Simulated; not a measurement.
# Ewald energy of fcc copper from the ion-sphere model, and the pressure of this term

The output of my plane-wave run on copper lists an Ewald energy of thousands of electronvolts for a single atom. Before trusting the run I want to know by hand whether such a size is right, and what pressure the term exerts. The check has some bite: the energy goes as the square of the ionic charge, so one valence electron miscounted in nineteen would shift it by about a tenth.

## What the term contains

For one ion of charge Ze in a cell of volume V_a, the Coulomb energy in reciprocal space is

E = (Z²e²/2ε₀V_a) Σ 1/G² − (self-energy of the point ion)

The sum and the self-energy both diverge, and Ewald's method evaluates their finite difference. The G = 0 term belongs to the mean charge density. The code drops it here, and also from the ion-electron and electron-electron energies; in a neutral crystal the divergences cancel among the three. Removing the mean density of the ions is the same as adding a uniform background of opposite charge. The term is therefore the energy of point ions in a uniform negative background, and the real electron density doesn't enter it.

## From the cell to a sphere

I divide the crystal into Wigner-Seitz cells, each holding one ion and background of charge −Ze. Now comes the one approximation: I replace the cell by a sphere of the same volume,

(4π/3) r_s³ = V_a

A neutral sphere with its ion at the centre has no field outside, so I let the spheres not interact. The face-centred cubic cell, with its twelve faces, is nearly round, which makes this reasonable.

The background density in the sphere is −3Ze/(4πr_s³). Its attraction to the ion is

E₁ = −(Z²e²/4πε₀) (3/r_s³) ∫₀^{r_s} r dr = −(3/2) Z²e²/(4πε₀r_s)

For the self-energy of the background I build the sphere shell by shell. The charge already inside r has magnitude Ze(r/r_s)³, and the next shell brings 3Ze r² dr/r_s³:

E₂ = (Z²e²/4πε₀) (3/r_s⁶) ∫₀^{r_s} r⁴ dr = +(3/5) Z²e²/(4πε₀r_s)

Together,

E = E₁ + E₂ = −(9/10) Z²e²/(4πε₀r_s)

At fixed Z, E ∝ 1/r_s ∝ V_a^(−1/3), so dE/dV_a = −E/(3V_a) and

P = −dE/dV_a = E/(3V_a)

## Numbers

The volume is the computed one from the run, whose starting structure was taken from the Crystallography Open Database. The charge is that of the data set, which treats the 3s, 3p, 3d and 4s electrons as valence.

| quantity | symbol | value | unit | origin |
| --- | --- | --- | --- | --- |
| volume an atom | V_a | 11.316 | Å³ | computed [1] |
| valence charge of the Cu pseudo-ion | Z | 19 | e | property of the data set used in the run |

[1] Computed: unnamed code, plane-wave PAW DFT, PBEsol; relaxation of a reference phase for chemical potentials.

Constants: e^2/4πε_0 = 14.4 eV Å; 160.22 GPa per eV/Å³.

The runs behind the computed values (settings):

| task | program | k mesh | cutoff | occupations | volume an atom (Å³) |
| --- | --- | --- | --- | --- | --- |
| relaxation | unnamed code | 18×18×18 | 420 eV | fermi-dirac 0.05 eV | 11.316 |

Radius of the sphere:

r_s = (3 × 11.316 Å³ / 4π)^(1/3) = 1.3927 Å

Attraction of the ion to its background:

E₁ = −1.5 × 19² × 14.4 eV Å / 1.3927 Å = −5598.9 eV

Self-energy of the background:

E₂ = 0.6 × 19² × 14.4 eV Å / 1.3927 Å = 2239.6 eV

Energy an atom:

E = −5598.9 eV + 2239.6 eV = −3359.3 eV

Pressure, rounded to four figures:

P = −3359.3 eV / (3 × 11.316 Å³) × 160.22 GPa/(eV/Å³) = −15850 GPa

The sign means that the term pulls the crystal together.

## Against the lattice sum

The reference is the Ewald sum of the same run, exact for point ions on this lattice.

| quantity | model | reference value | unit | model less reference |
| --- | --- | --- | --- | --- |
| electrostatic energy an atom, against the Ewald sum of the run | −3359.3 | −3343.7 (a) | eV | −16 (−0.5 %) |

(a) Full calculation, as in [1].

My value is too low by 16 eV, about half a per cent. The sum uses the same volume and charge, so an error of the functional in the volume drops out of the comparison. Rounding in my constants accounts for a few tenths of an electronvolt at most. What remains is the shape of the cell, and its sign can be shown.

I smear each point ion into a uniform ball of charge +Ze and radius r_s, and leave the background as it is. The full electrostatic energy of this arrangement is an integral of the squared field, so it can't be negative; I call it W an atom. Then I go back to point ions, counting in units of Z²e²/(4πε₀r_s):

- Removing the self-energy of the ball gives −3/5.
- Outside r_s a ball and a point have the same field, so only the background within r_s notices the change. Its attraction goes from −6/5 to −3/2, which gives −3/10.
- Separate balls repel each other as points do, and overlapping balls repel less. Restoring the points therefore adds an energy D that is zero or positive.

The exact energy is thus

E_lattice = −(9/10) Z²e²/(4πε₀r_s) + W + D

and the ion-sphere value is a lower bound. In the fcc lattice, balls of the atomic volume overlap towards the twelve nearest neighbours and leave the interstitial holes uncovered. W and D are the price of this misfit, and they make up the 16 eV.

The lattice sum also scales as V_a^(−1/3), since all distances stretch together, so my pressure is too negative by the same half per cent.

## What this says about copper

The energy in the output has the right size, and the charge and volume are consistent with it. The small miss tells me that copper's atoms sit in nearly round cells. It tells me nothing about its d electrons or its bonding: any fcc crystal with one ion a cell would miss by the same fraction, because both energies are a pure number times Z²e²/(4πε₀r_s).

Nor is the pressure one that copper feels. Most of it is cancelled by the Hartree and ion-electron terms, and the rest by the kinetic and exchange-correlation energies taken together. The split is a matter of bookkeeping: with 3s and 3p put into the core, Z would be 11 and the term would shrink to about a third at the same volume, while the metal stayed the same. Only the sum with the Hartree and ion-electron terms is free of the convention for G = 0.

The sphere can't replace the lattice sum in the code. It knows only the volume, so it gives every structure of the same density the same energy, and its error of 16 eV is far larger than the differences that decide between crystal structures.

Measured cost: 2.3 s on 8 threads of Arm Neoverse V2, shared host (cell relaxation, PBEsol, Cu, 1 atom, k-mesh 18×18×18, cutoff 420 eV).
